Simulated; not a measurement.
**Ca_i (8-fold void) (−1) in a 54-atom cell of CaO (Fm-3m)**

Aim: the structure, spin and electronic states of Ca_i (8-fold void) in CaO (Fm-3m) with charge −1. The model is a cell of 54 host atoms with 1 Ca put in.

Main program and level: unnamed code; plane-wave PAW DFT, r2SCAN; relaxation and single points of a defect supercell at fixed charge in a uniform background.

### Step 1. The starting structure

The cell holds 55 atoms: 28 Ca and 27 O. Its edges and angles: a = 10.173 Å, b = 10.173 Å, c = 10.173 Å, α = 60.0°, β = 60.0°, γ = 60.0°. It derives from CaO (space group Fm-3m). Nearest the centre at fractional (0.083, 0.750, 0.750): Ca55 at 0.00 Å, O54 at 2.08 Å, Ca17 at 2.08 Å, Ca5 at 2.08 Å, O16 at 2.08 Å, O12 at 2.08 Å, Ca13 at 2.08 Å, Ca35 at 2.08 Å. The cell carries charge −1.

Structure file:

```xyz
55
Lattice="0.0000 7.1931 7.1931 7.1931 0.0000 7.1931 7.1931 7.1931 0.0000" Properties=species:S:1:pos:R:3 pbc="T T T"
Ca    0.0000    0.0000    0.0000
O     2.3977    2.3977    2.3977
Ca    2.3977    2.3977    0.0000
O     4.7954    4.7954    2.3977
Ca    4.7954    4.7954    0.0000
O     7.1931    7.1931    2.3977
Ca    2.3977    0.0000    2.3977
O     4.7954    2.3977    4.7954
Ca    4.7954    2.3977    2.3977
O     7.1931    4.7954    4.7954
Ca    7.1931    4.7954    2.3977
O     9.5908    7.1931    4.7954
Ca    4.7954    0.0000    4.7954
O     7.1931    2.3977    7.1931
Ca    7.1931    2.3977    4.7954
O     9.5908    4.7954    7.1931
Ca    9.5908    4.7954    4.7954
O    11.9885    7.1931    7.1931
Ca    0.0000    2.3977    2.3977
O     2.3977    4.7954    4.7954
Ca    2.3977    4.7954    2.3977
O     4.7954    7.1931    4.7954
Ca    4.7954    7.1931    2.3977
O     7.1931    9.5908    4.7954
Ca    2.3977    2.3977    4.7954
O     4.7954    4.7954    7.1931
Ca    4.7954    4.7954    4.7954
O     7.1931    7.1931    7.1931
Ca    7.1931    7.1931    4.7954
O     9.5908    9.5908    7.1931
Ca    4.7954    2.3977    7.1931
O     7.1931    4.7954    9.5908
Ca    7.1931    4.7954    7.1931
O     9.5908    7.1931    9.5908
Ca    9.5908    7.1931    7.1931
O    11.9885    9.5908    9.5908
Ca    0.0000    4.7954    4.7954
O     2.3977    7.1931    7.1931
Ca    2.3977    7.1931    4.7954
O     4.7954    9.5908    7.1931
Ca    4.7954    9.5908    4.7954
O     7.1931   11.9885    7.1931
Ca    2.3977    4.7954    7.1931
O     4.7954    7.1931    9.5908
Ca    4.7954    7.1931    7.1931
O     7.1931    9.5908    9.5908
Ca    7.1931    9.5908    7.1931
O     9.5908   11.9885    9.5908
Ca    4.7954    4.7954    9.5908
O     7.1931    7.1931   11.9885
Ca    7.1931    7.1931    9.5908
O     9.5908    9.5908   11.9885
Ca    9.5908    9.5908    9.5908
O    11.9885   11.9885   11.9885
Ca   10.7896    5.9942    5.9942
```

Screening for the image-charge correction: ε∞ = 3.85, ε0 = 16.67, computed on the host (DFPT, PBEsol, on the r2SCAN cell), and a cell off the functional's own equilibrium shifts the ionic part.

The cell's shortest repeat is 10.2 Å.

The run is spin-polarised, with the moment locked to 1 μB.

### Step 2. Relaxing the atoms, r2SCAN

Random displacements of about 0.05 Å break the site symmetry at the start, so that the relaxation can reach a distorted minimum if there is one. Forces are taken at one point at (¼, ¼, ¼). The cell holds 1 electron more than the neutral one, with a uniform background that keeps it neutral on the whole. The electron count is odd, so at least one spin is unpaired; this run locks the moment at 1 μB.

File qm1_M1.relax/input.yaml:

```yaml
crystal:
  lattice:
    - [0.0, 2.39769239, 2.39769239]
    - [2.39769239, 0.0, 2.39769239]
    - [2.39769239, 2.39769239, 0.0]
  atoms:
    - { symbol: Ca, position: [0.0, 0.0, 0.0] }
    - { symbol: O, position: [0.5, 0.5, 0.5] }
  supercell: [3, 3, 3]
  defects: [{ interstitial: { symbol: Ca, position: [0.083333, 0.75, 0.75] } }]
total_charge: -1
basis:
  ecutwfc: 500
  xc_grid: 2
hamiltonian:
  xc: r2scan
  pseudopotentials: { kind: paw, paw: { folder: soft_1 } }
kpoints:
  mp_grid: { grid: [1, 1, 1], shift: [0.25, 0.25, 0.25] }
magnetization:
  spin_polarized: true
  initial_magnetization: 1
  spin_locking: { lock_magnetization: hard }
scf:
  occupations: { method: fixed }
  max_iter: 80
output:
  forces: true
  charged_corrections: { epsilon: 3.85, static_epsilon: 16.67 }
relax:
  f_tol: 0.02
  max_steps: 80
  random_displacement: { amplitude: 0.05, seed: 222 }
checkpoint:
  write: "../qm1_M1.relax.run"
  compress: false
  write_wavefunctions: true
  write_every: 100000
```

The run is started by

```console
$ dft run input.yaml --threads 8 --pin off --max-ram 15073MiB --backend cpu --events-out ev --progress --plain --runs-dir out
```

Numbers of over 12 decimals in the logs are rounded to 6 here.

What it wrote:

```text
[... repeated set-up lines and file paths are left out, and long positions are rounded to six places ...]
Warning: This run holds its total moment fixed (magnetization.spin_locking.lock_magnetization: hard) and mixes its density by anderson or broyden (scf.mixing.algorithm, typed or taken by auto). [...]
Engine: dft, aarch64-unknown-linux-gnu
Pseudopotentials: kind: paw
Pseudopotential: Ca, paw, valence charge 10, recommended cutoff 500 eV (meta_gga), soft_1/Ca.paw
Pseudopotential: O, paw, valence charge 6, recommended cutoff 500 eV (meta_gga), soft_1/O.paw
Functional definition: r2SCAN
  parameter k0 = 0.174
  parameter k1 = 0.065
  parameter a1 = 4.9479
  exchange = r2scan_x(k0 = k0, k1 = k1, a1 = a1)
  correlation = r2scan_c
Crystal: 55 atoms, lattice volume = 744.345 Å³
Basis set: ecut = 500 eV, 18883 PW (Γ), exchange–correlation on 150×150×150 points (8 copies of the dense FFT grid, shifted against one another)
Bands: 277, of which v1, the nominal top of the filled ones, is band 222 counted from 1 (221 counted from 0)
Symmetry: 1 space group operations
k-points: 1
Non-local potential: Ca, projectors of the file, l = 0: 3, l = 1: 2, l = 2: 2
Non-local potential: O, projectors of the file, l = 0: 2, l = 1: 2, l = 2: 1
PAW form: soft (Blöchl's): semilocal exchange-correlation on the pseudo side does not see the compensation charge
PAW frozen core: Ca, regenerated for the run's functional (the file was generated under x = pbe(κ = 0.804, μ = 0.219515), c = pbe(β = 0.066725))
PAW frozen core: O, regenerated for the run's functional (the file was generated under x = pbe(κ = 0.804, μ = 0.219515), c = pbe(β = 0.066725))
PAW one-centre angular grid: Ca, 302 points (default); XC on 160 Gauss nodes
PAW one-centre angular grid: O, 302 points (default); XC on 160 Gauss nodes
Initial density: superposition of atomic densities (chi_scale 0.1, normalization cell, long waves kept (reshape's long-wave potential 0.25 eV rms))
Starting moments: Σ|m| = 1 μB on 55 of 55 sites
Initial wavefunctions: pseudopotential atomic-orbital guess
Functional: x = r2scan, c = r2scan; τ floored in thin density (d = 2e-4 eV/Å³)
SCF iter   1: F=—  HF=-66460.889130 eV  |F-HF|=—  |Δ(HF+E_count)|=         —  Δρ=6.18e-2 (↑6.00e-2 ↓6.18e-2)  dr2=2.17e2  dr2_τ=1.40e0  dr2_m=5.73e-2  M=1.000 μB ∫|m|=1.036 μB  β_m=1.20  ethr=3.10e-3  ⟨swp⟩=8.0  Hψ=2687  notcnv=0  defer=104
preconditioner: auto → Resta (q_TF=auto, 2.502 Å⁻¹)  ε∞=3.2  [insulator: Δε(μ)=0.047 eV  Ē_g=17.977 eV  n_scr=180 (ndim 8)  ℏωp=26.6 eV  f_vac=0.000  ε∞_Penn≈3.2]
spin=Collinear: Resta preconditioning applied to the charge; magnetization (m = ρ↑ − ρ↓) channel mixes plain (no charge-response kernel on spin).
SCF iter   2: F=—  HF=-66434.024259 eV  |F-HF|=—  |Δ(HF+E_count)|=    2.69e1  Δρ=1.91e-2 (↑1.91e-2 ↓1.89e-2)  dr2=1.21e1  dr2_τ=9.66e-1  dr2_m=1.00e-1  M=1.000 μB ∫|m|=1.113 μB  β_m=1.20  ethr=3.10e-3  ⟨swp⟩=8.0  Hψ=2040  notcnv=0  defer=105  κ⁻¹=1.0e0(r=1)
SCF iter   3: F=—  HF=-66434.764762 eV  |F-HF|=—  |Δ(HF+E_count)|=   7.41e-1  Δρ=1.30e-2 (↑1.30e-2 ↓1.30e-2)  dr2=5.79e0  dr2_τ=5.49e-2  dr2_m=2.95e-3  M=1.000 μB ∫|m|=1.094 μB  β_m=1.20  ethr=2.73e-3  ⟨swp⟩=5.0  Hψ=634  notcnv=0  defer=105  κ⁻¹=1.3e-2(r=2)
SCF iter   4: F=—  HF=-66435.710954 eV  |F-HF|=—  |Δ(HF+E_count)|=   9.46e-1  Δρ=6.84e-3 (↑6.82e-3 ↓6.84e-3)  dr2=1.40e0  dr2_τ=1.75e-2  dr2_m=2.48e-3  M=1.000 μB ∫|m|=1.080 μB  β_m=1.20  ethr=1.31e-3  ⟨swp⟩=3.5  Hψ=1053  notcnv=0  defer=105  κ⁻¹=3.8e-3(r=3)
SCF iter   5: F=—  HF=-66436.147865 eV  |F-HF|=—  |Δ(HF+E_count)|=   4.37e-1  Δρ=3.15e-3 (↑3.15e-3 ↓3.11e-3)  dr2=2.00e-1  dr2_τ=4.43e-3  dr2_m=3.89e-4  M=1.000 μB ∫|m|=1.082 μB  β_m=1.20  ethr=3.16e-4  ⟨swp⟩=3.0  Hψ=855  notcnv=0  defer=107  κ⁻¹=3.3e-4(r=4)
SCF iter   6: F=—  HF=-66436.195463 eV  |F-HF|=—  |Δ(HF+E_count)|=   4.76e-2  Δρ=1.48e-3 (↑1.46e-3 ↓1.48e-3)  dr2=3.65e-2  dr2_τ=9.40e-4  dr2_m=4.65e-4  M=1.000 μB ∫|m|=1.079 μB  β_m=1.20  ethr=4.51e-5  ⟨swp⟩=4.0  Hψ=471  notcnv=0  defer=107  κ⁻¹=1.1e-4(r=5)
SCF iter   7: F=—  HF=-66436.207751 eV  |F-HF|=—  |Δ(HF+E_count)|=   1.23e-2  Δρ=4.80e-4 (↑4.67e-4 ↓4.80e-4)  dr2=4.58e-3  dr2_τ=1.20e-4  dr2_m=7.58e-5  M=1.000 μB ∫|m|=1.080 μB  β_m=1.20  ethr=8.24e-6  ⟨swp⟩=3.5  Hψ=853  notcnv=0  defer=107  κ⁻¹=2.2e-5(r=6)
SCF iter   8: F=—  HF=-66436.211938 eV  |F-HF|=—  |Δ(HF+E_count)|=   4.19e-3  Δρ=2.15e-4 (↑2.12e-4 ↓2.15e-4)  dr2=7.68e-4  dr2_τ=3.04e-5  dr2_m=3.04e-6  M=1.000 μB ∫|m|=1.079 μB  β_m=1.20  ethr=1.03e-6  ⟨swp⟩=3.0  Hψ=946  notcnv=0  defer=107  κ⁻¹=2.6e-6(r=7)
SCF iter   9: F=—  HF=-66436.212603 eV  |F-HF|=—  |Δ(HF+E_count)|=   6.65e-4  Δρ=1.17e-4 (↑1.15e-4 ↓1.17e-4)  dr2=1.84e-4  dr2_τ=8.93e-6  dr2_m=1.50e-6  M=1.000 μB ∫|m|=1.077 μB  β_m=1.20  ethr=1.73e-7  ⟨swp⟩=3.0  Hψ=877  notcnv=0  defer=107  κ⁻¹=4.7e-7(r=8)
SCF iter  10: F=—  HF=-66436.212820 eV  |F-HF|=—  |Δ(HF+E_count)|=   2.17e-4  Δρ=5.09e-5 (↑5.09e-5 ↓4.88e-5)  dr2=3.72e-5  dr2_τ=1.40e-6  dr2_m=2.66e-7  M=1.000 μB ∫|m|=1.077 μB  β_m=1.20  ethr=4.16e-8  ⟨swp⟩=3.5  Hψ=905  notcnv=0  defer=107  κ⁻¹=3.2e-6(r=8)
SCF iter  11: F=—  HF=-66436.212844 eV  |F-HF|=—  |Δ(HF+E_count)|=   2.42e-5  Δρ=2.16e-5 (↑2.16e-5 ↓2.16e-5)  dr2=6.47e-6  dr2_τ=2.71e-7  dr2_m=2.06e-7  M=1.000 μB ∫|m|=1.077 μB  β_m=1.20  ethr=2.26e-9  ⟨swp⟩=6.0  Hψ=1457  notcnv=0  κ⁻¹=2.1e-6(r=8)
SCF iter  12: F=-66436.212850 eV  HF=-66436.212849 eV  |F-HF|=4.50e-7  |Δ(HF+E_count)|=   5.22e-6  Δρ=1.08e-5 (↑8.35e-6 ↓1.08e-5)  dr2=1.41e-6  dr2_τ=2.98e-8  dr2_m=4.38e-8  M=1.000 μB ∫|m|=1.077 μB  ethr=1.46e-9  ⟨swp⟩=5.5  Hψ=1455  notcnv=0
SCF 1 converged in 12 iterations: F = -66436.212850 eV  dr2 = 1.41e-6
  greatest PAW one-centre occupation: 0.995 electrons in one spin orbital (limit 2), on the Ca atom at site 54 (counted from 0), in its partial waves of l = 0
relax step   1: F+E_penalty+E_count = -66436.21284957 eV  Δ(F+E_penalty+E_count) = +0.000e0 eV  max|allowed force component| = 5.372e0 eV/Å  Δτ_max = 0.0000 Å  (12 SCF iters, dr2 threshold 1.00e-5 eV, accepted)
[... the SCF cycles and remarks between the steps are left out from here to the last step ...]
relax step   2: F+E_penalty+E_count = -66440.09972668 eV  Δ(F+E_penalty+E_count) = -3.887e0 eV  max|allowed force component| = 1.934e0 eV/Å  Δτ_max = 0.1949 Å  (8 SCF iters, dr2 threshold 1.00e-4 eV, accepted)
relax step   3: F+E_penalty+E_count = -66441.52606631 eV  Δ(F+E_penalty+E_count) = -1.426e0 eV  max|allowed force component| = 2.068e-1 eV/Å  Δτ_max = 0.2000 Å  (8 SCF iters, dr2 threshold 1.00e-4 eV, accepted)
[...]
relax step   7: F+E_penalty+E_count = -66441.55762254 eV  Δ(F+E_penalty+E_count) = -4.234e-3 eV  max|allowed force component| = 1.674e-2 eV/Å  Δτ_max = 0.0087 Å  (9 SCF iters, accepted)
relax step   8: F+E_penalty+E_count = -66441.55790555 eV  Δ(F+E_penalty+E_count) = -2.830e-4 eV  max|allowed force component| = 1.210e-2 eV/Å  Δτ_max = 0.0045 Å  (8 SCF iters, accepted)
SCF iter   1: F=—  HF=-66441.556379 eV  |F-HF|=—  |Δ(HF+E_count)|=         —  Δρ=4.35e-5 (↑4.35e-5 ↓4.24e-5)  dr2=6.06e-5  dr2_τ=1.21e-4  dr2_m=1.44e-7  M=1.000 μB ∫|m|=1.099 μB  β_m=1.20  ethr=1.74e-7  ⟨swp⟩=5.0  Hψ=1150  notcnv=0  defer=107
SCF iter   2: F=—  HF=-66441.557994 eV  |F-HF|=—  |Δ(HF+E_count)|=   1.62e-3  Δρ=2.60e-5 (↑2.56e-5 ↓2.60e-5)  dr2=2.14e-5  dr2_τ=3.38e-7  dr2_m=6.33e-9  M=1.000 μB ∫|m|=1.099 μB  β_m=1.20  ethr=1.37e-8  ⟨swp⟩=2.0  Hψ=1035  notcnv=0  defer=94  κ⁻¹=1.0e0(r=1)
SCF iter   3: F=—  HF=-66441.557990 eV  |F-HF|=—  |Δ(HF+E_count)|=   4.36e-6  Δρ=1.40e-5 (↑1.40e-5 ↓1.40e-5)  dr2=5.06e-6  dr2_τ=9.51e-8  dr2_m=1.18e-9  M=1.000 μB ∫|m|=1.099 μB  β_m=1.20  ethr=4.84e-9  ⟨swp⟩=2.0  Hψ=713  notcnv=0  defer=94  κ⁻¹=4.7e-2(r=2)
SCF iter   4: F=—  HF=-66441.557989 eV  |F-HF|=—  |Δ(HF+E_count)|=   3.03e-7  Δρ=5.94e-6 (↑5.94e-6 ↓5.89e-6)  dr2=7.10e-7  dr2_τ=1.86e-8  dr2_m=3.20e-10  M=1.000 μB ∫|m|=1.099 μB  β_m=1.20  ethr=1.14e-9  ⟨swp⟩=2.0  Hψ=845  notcnv=0  defer=94  κ⁻¹=2.2e-3(r=3)
SCF iter   5: F=—  HF=-66441.557989 eV  |F-HF|=—  |Δ(HF+E_count)|=   7.56e-8  Δρ=2.30e-6 (↑2.30e-6 ↓2.30e-6)  dr2=1.15e-7  dr2_τ=3.02e-9  dr2_m=1.53e-10  M=1.000 μB ∫|m|=1.099 μB  β_m=1.20  ethr=1.60e-10  ⟨swp⟩=2.0  Hψ=735  notcnv=0  defer=94  κ⁻¹=2.2e-4(r=4)
SCF iter   6: F=-66441.557989 eV  HF=-66441.557989 eV  |F-HF|=2.95e-9  |Δ(HF+E_count)|=   9.33e-9  Δρ=8.33e-7 (↑7.94e-7 ↓8.33e-7)  dr2=1.83e-8  dr2_τ=4.61e-10  dr2_m=1.60e-10  M=1.000 μB ∫|m|=1.099 μB  ethr=2.26e-11  ⟨swp⟩=3.0  Hψ=1448  notcnv=0
SCF 9 converged in 6 iterations: F = -66441.557989 eV  dr2 = 1.83e-8
relax step   9: F+E_penalty+E_count = -66441.55798933 eV  Δ(F+E_penalty+E_count) = -8.378e-5 eV  max|allowed force component| = 8.352e-3 eV/Å  Δτ_max = 0.0011 Å  (6 SCF iters, accepted)
NSCF: frozen V_eff on 1 k-points
the band table was solved once a step of the walk had ended and its energy, with any forces and stress, was formed, with the checks that follow a solve (2497 applications of the Hamiltonian). They found nothing against the state; [...]
iter 1 solved again at ethr=4.12e-12 eV; its pass at ethr=3.10e-3 eV (dr2=1.83e-8 eV) is discarded
SCF iter   1: F=—  HF=-66441.557989 eV  |F-HF|=—  |Δ(HF+E_count)|=         —  Δρ=8.33e-7 (↑7.94e-7 ↓8.33e-7)  dr2=1.83e-8  dr2_τ=4.60e-10  dr2_m=1.60e-10  M=1.000 μB ∫|m|=1.099 μB  β_m=1.20  ethr=4.12e-12  ⟨swp⟩=3.0  Hψ=1980  notcnv=0
SCF iter   2: F=-66441.557989 eV  HF=-66441.557989 eV  |F-HF|=2.47e-9  |Δ(HF+E_count)|=   2.55e-9  Δρ=6.02e-7 (↑6.02e-7 ↓6.01e-7)  dr2=1.04e-8  dr2_τ=2.16e-10  dr2_m=4.73e-12  M=1.000 μB ∫|m|=1.099 μB  ethr=4.12e-12  ⟨swp⟩=2.0  Hψ=1005  notcnv=0
SCF 10 converged in 2 iterations: F = -66441.557989 eV  dr2 = 1.04e-8
NSCF: frozen V_eff on 1 k-points
the band table was solved once a step of the walk had ended and its energy, with any forces and stress, was formed, with the checks that follow a solve (1768 applications of the Hamiltonian). They found nothing against the state; [...]
SCF converged after 2 iterations
Stability not checked: this state was not tested for a lower state beside it, because the mixer in use, unlike msr1, does not test its closes by its own steps (another_mixer; see scf.mixing.algorithm and scf.lower_state_search)
Magnetization: 1.0000 μB (222.0000 up, 221.0000 down)
Absolute magnetization: 1.1053 μB (∫|ρ↑−ρ↓|, with the PAW one-centre terms)
Spin contamination: 0.0014 ħ² per cell (⟨S²⟩ above its minimum at these occupations)
Per-site moments (μB) at R_I (Å): [(0.012077, 0.983411), (-0.000362367, 0.975852), (0.00802837, 0.965558), [... 52 left out ...]
Free energy (F): -66441.557989 eV
Harris-Foulkes:  -66441.557989 eV  (|F-HF|=2.47e-9)
Internal energy: -66441.557989 eV  (E = F + TS)
E sigma→0 (E₀):  -66441.557989 eV
Fermi energy:    12.161933 (↑ 12.160517, ↓ 12.161933) eV
--- Per-component energies (eV) ---
  E_band       = -2997.749984
  E_kinetic    = 11839.061515
  E_local      = -24428.859567  (includes V_loc(G=0)·N_el)
  E_nonlocal   = 3910.575680
  E_hartree    = 8133.432862
  E_xc         = -5550.131213
  E_vxc        = -7901.337784  (∫ρ·V_xc dr)
  E_paw        = -28842.719511  (= ΣΔE_a)
  E_vpaw       = -3167.483248  (= ΣTr[D̂ρ^β])
  E_aug_tail   = 0.007277  (compensation charges beyond the density's cutoff)
  E_vtau       = 483.420455  (kinetic-family band-sum trace: ∫τ·v_τ [+ j·A + Jᵃ·Aᵃ] dr)
  E_ewald      = -31495.883987
  E_core_change = -7.041045  (= ΣΔE_core)
  E_smearing   = -0.000000  (= −TS)
  E_closure    = -0.000000  (closes the sum)
  E_deformation_potential = -19.902243  (in the stress; not in F)
  Σ components = -66441.557989   (vs F -66441.557989, Δ=0.00e0)
--- Forces (eV/Å), atoms counted from 1 ---
  atom   1  Ca     0.00081643     0.00006347     0.00069993
  atom   2  O      0.00001782    -0.00020325     0.00010880
  [... 2 atoms left out ...]
  atom   5  Ca    -0.00290329    -0.00129268    -0.00239526
  [... 6 atoms left out ...]
  atom  12  O      0.00027035     0.00304298     0.00451355
  atom  13  Ca    -0.00202958    -0.00056494     0.00359777
  [... 2 atoms left out ...]
  atom  16  O      0.00272552    -0.00647383    -0.00188556
  atom  17  Ca     0.00037100    -0.00420717     0.00151532
  atom  18  O     -0.00087044    -0.00210820    -0.00318750
  [... 16 atoms left out ...]
  atom  35  Ca     0.00263348    -0.00035426    -0.00077440
  [... 12 atoms left out ...]
  atom  48  O      0.00035242     0.00060863    -0.00033298
  [... 5 atoms left out ...]
  atom  54  O      0.00218828    -0.00194857     0.00410048
  atom  55  Ca     0.00574695     0.00805952    -0.00268530
  max |Σ_I F_I| component: 2.56e-2 eV/Å
--- Charged-cell corrections in eV (Makov–Payne, q = -1.000 e, ε = 16.670) ---
  F (periodic)     = -66441.557989  (uncorrected; the corrections below are reported, never added to it)
  E_corr1          = +0.137647  (monopole, q²α_M/2εL)
  F Makov-Payne    = -66441.420342  (F + E_corr1; no measured alignment; for a localised charge, not one spread in a band: unchecked)
  no potential alignment in this run, which stands beside a crystal: run the host's input off dft write-host-input, and read the two finished runs by dft place-levels (neither reads a slab, a wire or a sheet, whose cell leaves a vacuum)
--- Band table (eV) ---
  k-point 0 ↑: bands = ["-31.9135", "-31.5015", "-31.4911", "-31.4881", [... 269 left out ...] "15.9828", "16.0329", "16.0693", "16.2012"]
  k-point 0 ↓: bands = ["-31.8502", "-31.4585", "-31.4492", "-31.4464", [... 269 left out ...] "16.0218", "16.0761", "16.0972", "16.2494"]
--- Relaxed structure (9 steps of the walk, 8 accepted, 0 SCFs on fresh bases) ---
  F+E_penalty+E_count = -66441.55798933 eV   max|allowed force component| = 8.352e-3 eV/Å
  atoms:
    - { symbol: Ca, position: [-0.000845, -0.000247, -0.000420] }
    - { symbol: O, position: [0.166568, 0.167210, 0.167050] }
    [... 2 atoms left out ...]
    - { symbol: Ca, position: [-0.013956, 0.043323, 0.650956] }
    [... 6 atoms left out ...]
    - { symbol: O, position: [0.166179, 0.488841, 0.843633] }
    - { symbol: Ca, position: [-0.014185, 0.651142, 0.042815] }
    [... 2 atoms left out ...]
    - { symbol: O, position: [0.167170, 0.843822, 0.488334] }
    - { symbol: Ca, position: [-0.017925, 0.653796, 0.654214] }
    - { symbol: O, position: [0.175798, 0.834529, 0.833744] }
    [... 16 atoms left out ...]
    - { symbol: Ca, position: [0.376737, 0.654107, 0.653677] }
    [... 12 atoms left out ...]
    - { symbol: O, position: [0.830162, 0.496837, 0.834198] }
    [... 5 atoms left out ...]
    - { symbol: O, position: [0.822549, 0.833585, 0.834199] }
    - { symbol: Ca, position: [0.083673, 0.749275, 0.748569] }
```

The job ended after 6.4 min (8 threads of Arm Neoverse N1, shared host; peak memory 3.3 GiB).

Relaxation path:

```tsv
step	energy less that of the first step (eV)	largest force component (eV/Å)
1	0.0000	5.3718
2	-3.8869	1.9336
3	-5.3132	0.2068
4	-5.3156	0.1823
5	-5.3405	0.1267
6	-5.3397	0.0865
7	-5.3448	0.0167
8	-5.3451	0.0121
9	-5.3451	0.0084
```

Relaxation step 6 was tried and not accepted.

The atoms that moved most (Å, from the sites as typed, ahead of the random displacement, the mean shift of all atoms taken out):

```tsv
atom	dx	dy	dz	length
Ca35	-0.189	0.221	0.223	0.367
Ca17	-0.187	-0.216	-0.220	0.361
Ca5	0.193	-0.211	0.213	0.356
Ca13	0.191	0.208	-0.212	0.354
O16	-0.014	-0.078	0.080	0.113
O12	-0.011	0.073	-0.082	0.111
O18	0.006	0.071	0.076	0.104
O54	0.003	-0.069	-0.074	0.101
```

The largest force component ends at 0.0084 eV/Å, within the tolerance of 0.02 eV/Å. The energy fell by 5.35 eV, counted from the randomly displaced start.

Neighbours of Ca55 at the end:

```tsv
atom	distance (Å)
O16	2.163
O12	2.164
O54	2.169
O18	2.181
Ca17	2.421
Ca35	2.435
Ca5	2.442
Ca13	2.444
```

(Continued in part 2 of 2.)

[Logs are printed without paths, hosts, clocks, repeated set-up lines and the standing remarks that a program may print on its own settings, such as how far it seeks lower states.]

[Hosts, paths, dates, database ids (printed as entryN), source tags and the programs' standing remarks are cut or masked in the printed files.]

[A defect's name tells the site on which it was built; relaxed atoms can leave that site.]

[For some hosts the program warned that the k-mesh of the response run may be too coarse for force constants and the static dielectric constant; such warnings are not shown here.]
